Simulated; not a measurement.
# NaTbSe2: unfolded bands, part 3 of 3

How much of the parent's band structure survives the superstructure in NaTbSe2? Spin–orbit coupling is left out of the bands unless a step names it.

DFT, LDA+U, plane-wave PAW, default files, scalar-relativistic (the session's first sound run).

So far, gap on the k-mesh (eV): step 2 (effective bands) 1.48.

In doubt: a part-filled 4f shell, where there is one, can sit in one of many states, so energies may not be the lowest and differences between runs may mislead; derivatives with an open 4f shell can jump between states, which bears on forces and vibrations.

**3. With PBEsol**

This step: DFT, PBEsol+U, plane-wave PAW, default files, scalar-relativistic.

The run is repeated with PBEsol on the same cell, to see how much the levels hang on the functional.

input.yaml

```yaml
crystal:
  lattice:
    - [2.06754917, 1.1937000699, 6.92624424]
    - [-2.06754917, 1.1937000699, 6.92624424]
    - [0.0, -2.3874001397, 6.92624424]
  atoms:
    - { symbol: Tb, position: [0.5, 0.5, 0.5], spin: 6.0 }
    - { symbol: Se, position: [0.24420214, 0.24420214, 0.24420214] }
    - { symbol: Se, position: [0.75579786, 0.75579786, 0.75579786] }
    - { symbol: Na, position: [0.0, 0.0, 0.0] }
magnetization:
  spin_polarized: true
kpoints:
  mp_grid: { grid: [8, 8, 8] }
scf:
  occupations: { method: fermi_dirac, width: 0.02 }
  n_extra_bands: 10
hamiltonian:
  xc: pbesol
  pseudopotentials: { kind: paw }
  hubbard: [{ species: Tb, l: f, u_eff: 6 }]
output:
  forces: true
  stress: true
  eigenstates:
    kpoints:
      - [0.0, 0.0, 0.0]
      - [-0.04305892, -0.04235975, -0.08402033]
      - [-0.08611783, -0.0847195, -0.16804067]
      - [-0.12917675, -0.12707925, -0.252061]
      - [-0.17223567, -0.169439, -0.33608133]
      - [-0.21529458, -0.21179875, -0.42010167]
      # [... 46 more points ...]
      - [0.39569267, 0.32217167, -0.09584433]
      - [0.43949283, 0.40692733, -0.05204417]
    e_range: [-9.0, 7.0]
    unfold: { supercell_matrix: [[-1, 2, 0], [0, 2, -1], [-1, 2, -1]] }
```

Started as:

```console
$ dft run input.yaml --threads 4 --pin off --max-ram 10240MiB --backend cpu --events-out ev --progress --plain --runs-dir out
```

Numbers of over 12 decimals in the logs are rounded to 6 here.

Log:

```text
[...]
Crystal: 4 atoms, lattice volume = 102.565 Å³
Basis set: ecut = 420 eV, 1985 PW (Γ), FFT grids on a1−a3, a2−a3, a3, exchange–correlation on 60×60×100 points (8 copies of the dense FFT grid, shifted against one another)
Bands: 41, of which v1, the nominal top of the filled ones, is band 30 counted from 1 (29 counted from 0)
Symmetry: 12 space group operations
[...]
k-points: 65 of 512
[...]
SCF iter   1: F=—  HF=-22167.511641 eV  |F-HF|=—  |Δ(HF+E_count)|=         —  Δρ=4.31e-2 (↑2.53e-2 ↓4.31e-2)  dr2=2.47e0  dr2_m=6.10e-1  M=6.000 μB ∫|m|=6.065 μB  β_m=0.30  ethr=3.10e-3  ⟨swp⟩=5.5  Hψ=19340  notcnv=0  defer=8
[...]
SCF iter   7: F=—  HF=-22167.640220 eV  |F-HF|=—  |Δ(HF+E_count)|=   1.10e-4  Δρ=8.85e-5 (↑8.19e-5 ↓8.85e-5)  dr2=3.77e-5  dr2_m=6.27e-7  M=6.000 μB ∫|m|=6.178 μB  β_m=0.80  ethr=7.54e-7  ⟨swp⟩=2.0  Hψ=9425  notcnv=0
Bands: 40, of which v1, the nominal top of the filled ones, is band 30 counted from 1 (29 counted from 0)
[...]
SCF iter   1: F=—  HF=-22167.674311 eV  |F-HF|=—  |Δ(HF+E_count)|=         —  Δρ=1.32e-2 (↑1.76e-4 ↓1.32e-2)  dr2=2.85e-2  dr2_m=4.15e-2  M=6.000 μB ∫|m|=6.170 μB  ethr=1.67e-6  ⟨swp⟩=8.9  Hψ=30766  notcnv=0  defer=322
[...]
SCF iter   9: F=-22167.679288 eV  HF=-22167.679288 eV  |F-HF|=4.19e-9  |Δ(HF+E_count)|=   1.05e-8  Δρ=1.26e-6 (↑7.62e-7 ↓1.26e-6)  dr2=4.99e-9  dr2_m=3.42e-10  M=6.000 μB ∫|m|=6.172 μB  ethr=1.12e-11  ⟨swp⟩=2.0  Hψ=17575  notcnv=0
SCF 1 converged in 9 iterations: F = -22167.679288 eV  dr2 = 4.99e-9
[...]
NSCF: frozen V_eff on 54 k-points
SCF converged after 16 iterations (7 of them in the search for the orbital order of the open f shells)
[...]
Magnetization: 6.0000 μB (33.0000 up, 27.0000 down)
Absolute magnetization: 6.1683 μB (∫|ρ↑−ρ↓|, with the PAW one-centre terms)
[...]
Per-site moments (μB) at R_I (Å): [(6.003826, 1.188064), (-0.030856, 1.188064), (-0.030856, 1.188064), (-0.00311173, 1.246385)]
Free energy (F): -22167.679288 eV
[...]
Internal energy: -22167.679288 eV  (E = F + TS)
E sigma→0 (E₀):  -22167.679288 eV
Fermi energy:    8.296179 eV
[...]
--- Forces (eV/Å), atoms counted from 1 ---
  atom   1  Tb    -0.00000000     0.00000000    -0.00000000
  atom   2  Se     0.00000000    -0.00000000    -0.16105371
  atom   3  Se     0.00000000     0.00000000     0.16105371
  atom   4  Na     0.00000000     0.00000000    -0.00000000
  max |Σ_I F_I| component: 2.78e-17 eV/Å
--- Stress (GPa, compression-positive) ---
       -1.270200       0.000000       0.000000
        0.000000      -1.270200       0.000000
        0.000000       0.000000      -1.104382
  P = ⅓ Tr σ = -1.2149 GPa (-12.149 kbar)
--- Band table (eV; the first three rows and the last of 130) ---
  k-point 0 ↑: bands = [... 26 lower, 0.7322, 3.8911, 5.7374, 5.7374, 7.3744, 7.5325, 7.5325, 10.2164, ... 6 higher]
  k-point 1 ↑: bands = [... 26 lower, 0.7342, 4.0753, 5.5156, 5.7812, 6.7176, 7.2984, 7.3782, 10.1111, ... 6 higher]
  k-point 2 ↑: bands = [... 26 lower, 0.7402, 4.5025, 5.2379, 5.4975, 5.8399, 6.9374, 7.0213, 9.8219, ... 6 higher]
  k-point 64 ↓: bands = [... 26 lower, 7.2391, 10.2294, 10.3243, 10.3243, 10.5909, 10.5909, 10.6283, 10.6742, ... 6 higher]
Occupation matrices written to <dir>
```

Elapsed: 22 s, on 4 threads of Intel Xeon Platinum 8488C (Sapphire Rapids), shared host; peak memory 0.92 GiB; 81 s of CPU time.

This step gave:

* free energy: -22167.6793 eV
* Fermi energy: 8.296 eV
* absolute magnetization: 6.168 μB
* site moments: 6.004, -0.03086, -0.03086, -0.003112 μB
* pressure: -1.215 GPa
* gap on the k-mesh: 1.524 eV

A(k,E), total, spin up over k along the path and E. Zero: valence-band maximum.

Ten even steps from '0' (0.0 eV⁻¹) to '9' (4.5 eV⁻¹), each cell a mean:
```
001011122223200000000112001221
111122002211121111024201110010
221002231100002121330222111122
001132321232112100201333221223
134210000001331211232000111100
840000000000003586300000011100
002200001111000000010000000010
000012210000000000000000000002
000000000000000000000000000000
610000000000000264100000000000
265420000100114624541000000000
011035542100121000101111111145
011100012234312100122344434421
001322233421120000010000133323
000000000022200000002000200000
000000000000000000000222000000
000000000000000000000000000000
000000000000000000000000000000
000000000000000000000000000000
000000000000000000000000000000
111111111111111111111111111111
999999999999999999999999999999
```
Columns: k along the path (Å⁻¹) from 0 to 4.78 (not evenly spaced); rows upwards: E (eV) from -7.94 to 6.33.

Peaks of A(k,E) at the labelled points: for each region the eleven nearest the zero at most, each over 6 % of that point's highest, and the highest may be left out; weight and spread sum the levels within three half widths or 0.3 eV, so near peaks share levels. Peaks of the spectral function, the first 40 of 66 rows:

```tsv
point	weight on	E (eV)	A (1/eV)	weight near the peak	rms spread of levels (eV)
Γ	total	-3.58	4.042	0.699	0.024
Γ	total	-1.8	1.956	0.513	0.073
Γ	total	-1.66	1.737	0.513	0.073
Γ	total	-0.34	7.093	3.685	0.077
Γ	total	-0.18	18.5	5.606	0.119
Γ	total	0	13.67	4.718	0.084
Γ	total	2.68	10.51	3.791	0.103
Γ	total	2.8	12.16	6.846	0.15
Γ	total	3.04	19.47	6.887	0.138
Γ	total	3.2	11.17	5.999	0.155
Γ	total	3.5	4.746	1.996	0.137
X	total	-3.54	3.292	0.624	0.052
X	total	-2.58	7.542	1.89	0.045
X	total	-2.5	7.454	1.89	0.045
X	total	-1.66	1.06	0.461	0.083
X	total	-1.54	1.938	0.461	0.083
X	total	-1.44	1.486	0.461	0.083
X	total	-0.98	15.09	3.76	0.047
X	total	1.52	4.744	0.725	0
X	total	1.84	4.854	0.754	0
X	total	2.64	7.507	1.492	0.03
X	total	3.08	7.2	1.5	0.035
U	total	-2.5	6.259	2.503	0.126
U	total	-2.42	6.696	3.451	0.144
U	total	-2.2	9.476	3.1	0.149
U	total	-1.92	4.273	2.736	0.138
U	total	-1.48	1.272	0.232	0.039
U	total	-1.42	1.238	0.232	0.039
U	total	-1.02	8.553	1.433	0.012
U	total	2.6	10.98	2.83	0.106
U	total	2.84	4.584	3.272	0.196
U	total	3.04	6.59	2.18	0.159
U	total	3.26	4.327	1.613	0.106
K	total	-3.1	1.879	0.408	0.039
K	total	-3.04	1.795	0.408	0.039
K	total	-2.32	13.29	3.104	0.051
K	total	-1.72	4.282	1.125	0.058
K	total	-1.6	4.29	1.125	0.058
K	total	-1.04	3.683	1.426	0.131
K	total	-0.78	5.225	1.426	0.131
```

Edge weights, by row:

```tsv
state (among the solved points)	E (eV)	k1	k2	k3	weight
valence top	0	0	0	0	0.96
valence top	0	0	0.5	0	0.04
conduction bottom	1.525	0.0042	0.4915	0.4957	0.725
conduction bottom	1.525	0.0042	0.9915	0.4957	0.275
```

Levels are drawn here with a half width of 0.05 eV, so heights of A(k,E) don't compare between steps with other widths.

The two runs compared:

```tsv
quantity	this run	base run	difference
gap on the k-mesh (eV)	1.5239	1.4814	0.0425
```

The two runs differ clearly in the gap on the k-mesh: 1.52 eV against 1.48 eV.

At this level the gap is 1.52 eV on the k-mesh of the self-consistent run, which can miss the band edges. The cell carries a net spin moment of 6.00 μB and an absolute one of 6.17 μB. The largest force, 0.16 eV/Å, shows that the atoms would still move at this level, mesh and basis.

**4. Summary of results**

```
least gap of the main run, on its meshes and path                                                       : 1.48 eV
valence top among the solved points                                                                     : 0.00 eV, weight 0.96 at (0.00, 0.00, 0.00) of the small cell's zone
conduction bottom among the solved points                                                               : 1.48 eV, weight 0.72 at (0.00, 0.49, 0.50) of the small cell's zone
weight of the stored levels near the edges (6 eV each way at most) held by levels of under half a state : 27 %, in 12.1 levels a point
strongest listed peak within 13 eV of the zero, at 1486.7 eV                                            : 7.9 eV binding, mostly Tb 4f
strongest listed peak within 13 eV of the zero, at 21.2 eV                                              : 1.7 eV binding, mostly Se 4p
Tb 4f centre of the filled part                                                                         : -7.16 eV (8.1 states an atom)
```

What this shows: In NaTbSe2, 31 % of the unfolded weight of the stored levels near the edges (6 eV each way at most) lies in levels of weight 0.8 or more, which follow one band of the small cell, and 27 % in levels under 0.5 (counting the strongest levels, 40 or so a point); close or degenerate levels can share a band's weight without a visible splitting, and the cell has a gap of 1.48 eV. At 21.2 eV the valence spectrum has its highest listed peaks within 9.95 eV at 1.7 eV (Se 4p) and 2.6 eV (Se 4p). At 1486.7 eV the valence spectrum has its highest listed peaks within 13 eV at 3.5 eV (Tb 4f), 6.9 eV (Tb 4f) and 7.9 eV (Tb 4f). The shell named is the one with most of the intensity, cross sections included, not always the one with most states there. In the main run, from 1486.7 eV towards hard X-rays the Se 4s share grows by 10 points, as its cross section falls more slowly with photon energy than those of the shells it gains on. With PBEsol, the gap moves from 1.48 to 1.52 eV. The state is magnetic, reached from one typed start; no other magnetic start was tried. The structure comes from a computed Materials Project entry, not from a measurement. Band theory can't give the multiplets or the screened and unscreened peaks that open f shells show in photoemission, so the f part is a rough guide. Spin–orbit coupling is left out, which matters for the heavy atoms here. Semilocal Kohn–Sham gaps are too small. The small cell is a construct: the lattice that results if the sites told apart by the superstructure are taken as alike. No such crystal need exist. Point labels of the unfolded spectra are those of the small cell's ideal zone; band tables of other cells use their own zones, and a strained cell shifts the points a little. In an ordered cell, fractional weights come from the new period, which folds the small cell's bands onto each other and mixes them.

[Logs are printed without paths, hosts, clocks, repeated set-up lines and the standing remarks that a program may print on its own settings, such as how far it seeks lower states.]

[Hosts, paths, dates, database ids (printed as entryN), source tags and the programs' standing remarks are cut or masked in the printed files.]

[Maps of the electrostatic potential energy from the program leave out the sawtooth potential of an applied field or a dipole correction, so their vacuum need not be flat; work functions include it.]
